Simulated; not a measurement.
# V_O in SnO2 (P4_2/mnm): charge-transition levels and formation energies

Charge states of V_O in SnO2 (P4_2/mnm), set against the band edges. Model: a cell of 72 host atoms with 1 O taken out.

Method: place-levels on PBEsol runs: charge-transition levels and formation energies with image-charge correction and potential alignment at the atomic sites; PAW set soft_1.

**What experiment says.**

“Effect of Cu F Co-doping on the Properties of AgSnO2 Contact” (2019, pmc:6679235) quotes from earlier work for SnO2, rutile (undoped SnO2, literature value): band gap (band gap of intrinsic SnO2, quoted experimental value) 3.6 eV [Literature value cited in passing in the theory part; measurement method, temperature and …].

This is a report of a sequence of runs, with most program output left out.

**1. The structure**

The cell holds 71 atoms: 24 Sn and 47 O. Its edges and angles: a = 9.537 Å, b = 9.538 Å, c = 9.634 Å, α = 90.0°, β = 90.0°, γ = 90.0°. It derives from SnO2 (space group P4_2/mnm). Nearest the centre at fractional (0.403, 0.597, 0.500): Sn25 at 2.07 Å, Sn67 at 2.07 Å, Sn61 at 2.07 Å, O46 at 2.61 Å, O68 at 2.92 Å, O62 at 2.92 Å, O32 at 2.92 Å, O27 at 2.92 Å.

Structure file:

```xyz
71
Lattice="9.5366 0.0000 0.0000 0.0000 9.5379 0.0000 0.0000 0.0000 9.6341" Properties=species:S:1:pos:R:3 pbc="T T T"
Sn    2.3841    2.3845    1.6057
Sn    0.0000    0.0000    0.0000
O     1.4603    1.4609    0.0000
O     3.8444    0.9235    1.6057
O     0.9239    3.8454    1.6057
O     3.3080    3.3080    0.0000
Sn    2.3841    2.3845    4.8171
Sn    0.0000    0.0000    3.2114
O     1.4603    1.4609    3.2114
O     3.8444    0.9235    4.8171
O     0.9239    3.8454    4.8171
O     3.3080    3.3080    3.2114
Sn    2.3841    2.3845    8.0284
Sn    0.0000    0.0000    6.4228
O     1.4603    1.4609    6.4228
O     3.8444    0.9235    8.0284
O     0.9239    3.8454    8.0284
O     3.3080    3.3080    6.4228
Sn    2.3841    7.1534    1.6057
Sn    0.0000    4.7689    0.0000
O     1.4603    6.2299    0.0000
O     3.8444    5.6925    1.6057
O     0.9239    8.6143    1.6057
O     3.3080    8.0770    0.0000
Sn    2.3841    7.1534    4.8171
Sn    0.0000    4.7689    3.2114
O     1.4603    6.2299    3.2114
O     0.9239    8.6143    4.8171
O     3.3080    8.0770    3.2114
Sn    2.3841    7.1534    8.0284
Sn    0.0000    4.7689    6.4228
O     1.4603    6.2299    6.4228
O     3.8444    5.6925    8.0284
O     0.9239    8.6143    8.0284
O     3.3080    8.0770    6.4228
Sn    7.1524    2.3845    1.6057
Sn    4.7683    0.0000    0.0000
O     6.2286    1.4609    0.0000
O     8.6127    0.9235    1.6057
O     5.6921    3.8454    1.6057
O     8.0763    3.3080    0.0000
Sn    7.1524    2.3845    4.8171
Sn    4.7683    0.0000    3.2114
O     6.2286    1.4609    3.2114
O     8.6127    0.9235    4.8171
O     5.6921    3.8454    4.8171
O     8.0763    3.3080    3.2114
Sn    7.1524    2.3845    8.0284
Sn    4.7683    0.0000    6.4228
O     6.2286    1.4609    6.4228
O     8.6127    0.9235    8.0284
O     5.6921    3.8454    8.0284
O     8.0763    3.3080    6.4228
Sn    7.1524    7.1534    1.6057
Sn    4.7683    4.7689    0.0000
O     6.2286    6.2299    0.0000
O     8.6127    5.6925    1.6057
O     5.6921    8.6143    1.6057
O     8.0763    8.0770    0.0000
Sn    7.1524    7.1534    4.8171
Sn    4.7683    4.7689    3.2114
O     6.2286    6.2299    3.2114
O     8.6127    5.6925    4.8171
O     5.6921    8.6143    4.8171
O     8.0763    8.0770    3.2114
Sn    7.1524    7.1534    8.0284
Sn    4.7683    4.7689    6.4228
O     6.2286    6.2299    6.4228
O     8.6127    5.6925    8.0284
O     5.6921    8.6143    8.0284
O     8.0763    8.0770    6.4228
```

Known beforehand: the electronic dielectric constant, (4.60, 4.60, 4.91), and the static one, (13.48, 13.48, 10.41), from a response run on this crystal (DFPT, PBEsol) at that run's own cell.

The cell's shortest repeat is 9.5 Å.

**2. What was run first**

A transition level is the Fermi level at which two charge states cost the same, so each charge needs its own total energy, at its own relaxed structure.

Random displacements of about 0.05 Å break the site symmetry at the start, so that the relaxation can reach a distorted minimum if there is one. Forces are taken at one point at (¼, ¼, ¼). The cell holds 1 electron more than the neutral one, with a uniform background that keeps it neutral on the whole. The electron count is odd, so at least one spin is unpaired; this run locks the moment at 1 μB.

The sampling was tested on the host first: at the k-points planned (1x1x1 shifted 0.25 0.25 0.25) its energy lies 0.000 eV an atom from the dense-mesh value, under the bound of 0.02 eV set for this test; that bounds the host's error, not the defect's.

One of the inputs; charge, spin and start change from state to state.

The input, qm1_M1.relax/input.yaml:

```yaml
crystal:
  lattice:
    - [4.76829321, 0.0, 0.0]
    - [0.0, 4.76893569, 0.0]
    - [0.0, 0.0, 3.21137958]
  atoms:
    - { symbol: Sn, position: [0.5, 0.5, 0.5] }
    - { symbol: Sn, position: [0.0, 0.0, 0.0] }
    - { symbol: O, position: [0.3062512, 0.30634092, 0.0] }
    - { symbol: O, position: [0.8062512, 0.19365908, 0.5] }
    - { symbol: O, position: [0.1937488, 0.80634092, 0.5] }
    - { symbol: O, position: [0.6937488, 0.69365908, 0.0] }
  supercell: [2, 2, 3]
  defects: [{ vacancy: 27 }]
total_charge: -1
basis:
  ecutwfc: 420
  xc_grid: 2
hamiltonian:
  xc: pbesol
  pseudopotentials: { kind: paw, paw: { folder: soft_1 }, xc_functional: pbe }
kpoints:
  mp_grid: { grid: [1, 1, 1], shift: [0.25, 0.25, 0.25] }
magnetization:
  spin_polarized: true
  initial_magnetization: 1
  spin_locking: { lock_magnetization: hard }
scf:
  occupations: { method: fixed }
  max_iter: 60
output:
  forces: true
  charged_corrections: { epsilon: [4.6, 4.6, 4.91], static_epsilon: [13.48, 13.48, 10.41] }
relax:
  f_tol: 0.02
  max_steps: 80
  random_displacement: { amplitude: 0.05, seed: 6388 }
checkpoint:
  write: "../qm1_M1.relax.run"
  compress: false
  write_wavefunctions: true
  write_every: 100000
```

Launch:

```sh
dft run input.yaml --threads 4 --pin off --max-ram 15073MiB --backend cpu --events-out ev --progress --plain --runs-dir out
```

The relaxed structure is kept and the sampling changed to a 2×2×2 shifted mesh.

The run of this state that the levels use, under PBEsol:

The input, qm1_M1.point/input.yaml:

```yaml
crystal:
  checkpoint: "../qm1_M1.relax.run"
  host: checkpoint
total_charge: -1
basis:
  ecutwfc: 420
  xc_grid: 2
hamiltonian:
  xc: pbesol
  pseudopotentials: { kind: paw, paw: { folder: soft_1 }, xc_functional: pbe }
kpoints:
  mp_grid: { grid: [2, 2, 2], shift: [0.5, 0.5, 0.5] }
magnetization:
  spin_polarized: true
  initial_magnetization: 1
  spin_locking: { lock_magnetization: hard }
scf:
  occupations: { method: fermi_dirac, width: 0.01 }
  max_iter: 60
output:
  forces: true
  eigenvalues: true
  charged_corrections:
    epsilon: [4.6, 4.6, 4.91]
    static_epsilon: [13.48, 13.48, 10.41]
    defect_position: [0.403126, 0.59683, 0.5]
  eigenstates: { localisation: true }
  populations: true
  efg: {}
  band_densities: [{ bands: [v1, v1] }, { bands: [c1, c1] }]
  write_density: true
  write_potential: true
  volumetric_format: npy
  elf: true
checkpoint:
  read: "../qm1_M1.relax.run"
  write: "../qm1_M1.point.run"
  compress: false
  write_wavefunctions: false
  write_every: 100000
```

Relaxations under PBEsol at one point at (¼, ¼, ¼); times on 4 threads of Arm Neoverse V2, shared host:

```tsv
charge	moment (μB)	occupations	outcome	steps	largest displacement against the far atoms (Å)	time
−1	1	fixed	converged	7	0.09	3.5 min
0	0	fixed	converged	6	0.07	95 s
+1	1	fixed	converged	4	0.14	2.3 min
+2	0	fixed	converged	5	0.23	85 s
```

Single points under PBEsol at a 2×2×2 shifted mesh; times on 4 threads of Arm Neoverse V2, shared host:

```tsv
charge	moment (μB)	occupations	outcome	time
−1	1	fermi-dirac	converged	5.1 min
0	0	fermi-dirac	converged	1.8 min
+1	1	fermi-dirac	converged	4.1 min
+2	0	fermi-dirac	converged	1.9 min
```

Distances (Å) from the ideal centre to the nearest atoms after relaxation with PBEsol:

```tsv
charge	moment (μB)	1.	2.	3.	4.	5.	6.
−1	1	Sn 1.98	Sn 1.99	Sn 2.05	O 2.63	O 2.88	O 2.88
0	0	Sn 2.04	Sn 2.04	Sn 2.07	O 2.62	O 2.87	O 2.88
+1	1	Sn 2.18	Sn 2.18	Sn 2.21	O 2.56	O 2.84	O 2.84
+2	0	Sn 2.29	Sn 2.29	Sn 2.29	O 2.49	O 2.81	O 2.81
```

**3. Placing the levels, PBEsol**

A charged cell interacts with its images and the background, and its potential has another zero than the host's. place-levels removes the first by a point-charge model, screened by the static dielectric constant since the ions have relaxed around the charge, and the second by comparing potentials at atoms far from the defect.

The host is a run of the defect-free crystal in the same cutoffs, grids and k-points, so that basis and sampling errors cancel in part in the differences. The host is run in a cell of 6 atoms on a matching mesh. Its band edges are searched through the zone by a band path, so the gap is smaller than, or equal to, that on the mesh. Chemical potentials are energies per atom of O (O2 molecule), run with the same functional and cutoff.

The input, levels.point.yaml:

```yaml
host:
  run: host.point.run
states: [qm1_M1.point.run, q0.point.run, qp1_M1.point.run, qp2.point.run]
geometry_from:
  qm1_M1.point.run: qm1_M1.relax.run
  q0.point.run: q0.relax.run
  qp1_M1.point.run: qp1_M1.relax.run
  qp2.point.run: qp2.relax.run
  host.point.run: host.relax.run
chemical_potentials:
  O:
    energy: -558.291301
    dataset: <sha256 of the dataset>
epsilon: [4.6, 4.6, 4.91]
static_epsilon: [13.48, 13.48, 10.41]
vertical:
  - { from: qm1_M1.point.run, to: qm1_M1.point_neutral.run }
  - { from: qp1_M1.point.run, to: qp1_M1.point_neutral.run }
  - { from: qp2.point.run, to: qp2.point_neutral.run }
```

Launch:

```sh
dft place-levels levels.point.yaml -- --threads 4 --pin off --max-ram 15073MiB
```

Run time: 0.38 s. Hardware: 4 threads of Arm Neoverse V2, shared host.

Levels between the charges placed, in eV above the valence top:

```tsv
	gap (eV)	(+2/+1)	(+1/0)	(0/−1)
PBEsol	0.92	1.07	1.15	0.95
```

Corrections by state:

```tsv
charge	moment (μB)	image terms and alignment (eV)	band filling (eV)	ε used	over the lowest of its charge, as the program ranks them, band filling apart (eV)
+2	0.0	0.394	-	principal values (10.41, 13.48, 13.48)	0.000
+1	1.0	0.074	-	principal values (10.41, 13.48, 13.48)	0.000
0	0.0	0.000	-	-	0.000
−1	1.0	0.161	-1.446	principal values (10.41, 13.48, 13.48)	0.000
```

The charged structures listed were also run neutral, and place-levels reads from each pair, by the potential or the spins, how wide the charge is by which they differ; that can be the carrier of either run.

```tsv
charge	rms radius (Å)	spread where it is widest against the cell (Å)	wide from (Å)	reading
+2	4.6	2.72	1.67	wide
+1	4.3	2.56	1.67	wide
−1	6.2	3.64	1.67	wide
```

The neutral runs of these pairs need not share the spin of the lowest neutral state, and very wide values only mean spread over the cell.

From the program's caveats on the states, each cut to its opening words:

- charge +2: it parts from the run at its places by a charge that spreads by about 2.7 Å along one vector (1.7 Å or more is wide), by its potential at epsilon [4.6, 4.6, [...]
- charge +2: its displacements don't fall off away from the defect: farther atoms stand 0.048 Å off the host's places
- charge +1 (1 μB): it parts from the run at its places by a charge that spreads by about 2.6 Å along one vector (1.7 Å or more is wide), by its potential at epsilon [4.6, 4.6, [...]
- charge +1 (1 μB): its displacements don't fall off away from the defect: farther atoms stand 0.029 Å off the host's places
- charge 0: its displacements don't fall off away from the defect: farther atoms stand 0.012 Å off the host's places
- charge −1 (1 μB): it parts from the run at its places by a charge that spreads by about 3.6 Å along one vector (1.7 Å or more is wide), by its potential at epsilon [4.6, 4.6, [...]
- charge −1 (1 μB): a band-filling correction moves a carrier to the host's band edge, which changes its energy by -1.446 eV
- charge −1 (1 μB): its displacements don't fall off away from the defect: farther atoms stand 0.017 Å off the host's places
- charge −1 (1 μB): its moments are held at its close (magnetization.spin_locking), by a field of 0.017 eV a Bohr magneton, and its energy and levels are of the state that this [...]

The host's formation energy from the elements is -1.738 eV per atom; it sets how far the chemical potentials can move.

Formation energies (eV), O-rich (Δμ(O) = 0.00 eV, Δμ(Sn) = -5.21 eV):

```tsv
charge	Fermi level at the valence top	at the conduction bottom
+2	1.77	3.62
+1	2.84	3.76
0	3.99	3.99
−1	4.94	4.02
```

Formation energies (eV), Sn-rich (Δμ(Sn) = 0.00 eV, Δμ(O) = -2.61 eV):

```tsv
charge	Fermi level at the valence top	at the conduction bottom
+2	-0.84	1.01
+1	0.23	1.15
0	1.38	1.38
−1	2.33	1.41
```

**4. Effect of the sampling**

The relaxations' own energies give the levels at their sampling, for comparison.

The input, levels.relax_mesh.yaml:

```yaml
host:
  run: host.relax.run
states: [qm1_M1.relax.run, q0.relax.run, qp1_M1.relax.run, qp2.relax.run]
chemical_potentials:
  O:
    energy: -558.291301
    dataset: <sha256 of the dataset>
```

Launch:

```sh
dft place-levels levels.relax_mesh.yaml -- --threads 4 --pin off --max-ram 15073MiB
```

Wall time 0.11 s (4 threads).

Levels between neighbouring charges, in eV above the valence top:

```tsv
	gap (eV)	(+2/+1)	(+1/0)	(0/−1)
one point at (¼, ¼, ¼)	0.92	1.08	1.16	0.95
a 2×2×2 shifted mesh	0.92	1.07	1.15	0.95
```

Going from one point at (¼, ¼, ¼) to a 2×2×2 shifted mesh moves the levels that carry no band-filling term by up to 0.01 eV and formation energies against the elements by up to 0.02 eV; band-filling terms, which differ between samplings, are in these energies.

**5. What a wrong or other choice does**

The levels are placed again with one choice changed, to see how much they rest on it.

levels.try1.yaml is levels.point.yaml with these lines changed:

```diff
-static_epsilon: [13.48, 13.48, 10.41]
+static_epsilon: [4.6, 4.6, 4.91]
```

Launch:

```sh
dft place-levels levels.try1.yaml -- --threads 4 --pin off --max-ram 15073MiB
```

Wall time 0.36 s (4 threads of Arm Neoverse V2, shared host).

The change: the electronic dielectric constant for relaxed ions.

Levels in eV above the valence top; the changed ones are not the defect's:

```tsv
	gap (eV)	(+2/+1)	(+1/0)	(0/−1)
changed	0.92	0.51	0.96	0.95
as set up	0.92	1.07	1.15	0.95
```

The largest shift is 0.56 eV, band-filling terms included.

**6. What came out**

```
gap of the host                                                          : 0.92 eV (PBEsol)
level (plus 2/plus 1)                                                    : 1.07 eV above the valence top, past the conduction bottom, not a change between lowest states
level (plus 1/0)                                                         : 1.15 eV above the valence top, past the conduction bottom, not a change between lowest states
level (0/minus 1)                                                        : 0.95 eV above the valence top, past the conduction bottom, not a change between lowest states (2.40 eV above the valence top without the band-filling term)
lowest of the charges placed, just above the valence top (0.02 eV)       : +2
lowest of the charges placed, just below the conduction bottom (0.02 eV) : +2
lowest formation energy at mid-gap of the charges run, O-rich            : 2.69 eV
lowest formation energy at mid-gap of the charges run, Sn-rich           : 0.08 eV
```

Of the charges placed (−1, 0, +1 and +2), +2 is the lowest from 0.02 eV above the valence top to 0.02 eV below the conduction bottom, a gap of 0.92 eV. (+2/+1) lies 0.15 eV from a band edge, less than the doubt on such levels. Charges above +2 were not placed, so these runs say nothing of levels that involve them. States placed: +2 at 0 μB; +1 at 1 μB; 0 at 0 μB; −1 at 1 μB. Other spin states or structures, where not listed, weren't placed. The program finds carriers beyond a band edge of the host and adds a band-filling term at charge −1 (-1.45 eV); steps to such a charge show no bound level, and a defect level inside a band would be read the same way. Going from one point at (¼, ¼, ¼) to a 2×2×2 shifted mesh moves the levels that carry no band-filling term by up to 0.01 eV and formation energies against the elements by up to 0.02 eV; band-filling terms, which differ between samplings, are in these energies. Keep in mind: PBEsol makes the gap too small and tends to spread out bound carriers; where a gas molecule sets a chemical potential or the host's formation energy, its binding is uncorrected; spin–orbit coupling, which can matter with heavy atoms, is left out; force components of up to 0.10 eV/Å remain in a run at the final settings.

Calculation against experiment:

| quantity | measured | PBEsol |
| --- | --- | --- |
| band gap (least gap of the host) (eV) | 3.6 | 0.92 (-2.68 eV) |

Measured values from pmc:6679235 (2019).

**Verdict.** The band gap is off by -2.68 eV. Local and semilocal functionals usually give gaps below the measured ones. Spin-orbit coupling, left out here, can change the gap with such heavy elements. Zero-point and thermal motion shift the measured gap.

[Logs are printed without paths, hosts, clocks, repeated set-up lines and the standing remarks that a program may print on its own settings, such as how far it seeks lower states.]

[Hosts, paths, dates, database ids (printed as entryN), source tags and the programs' standing remarks are cut or masked in the printed files.]

[Where a table of states has a column of steps, it counts the stored structures, which are thinned; the runs took as many ionic steps or more.]

[A defect's name tells the site on which it was built; relaxed atoms can leave that site.]

[For some hosts the program warned that the k-mesh of the response run may be too coarse for force constants and the static dielectric constant; such warnings are not shown here.]
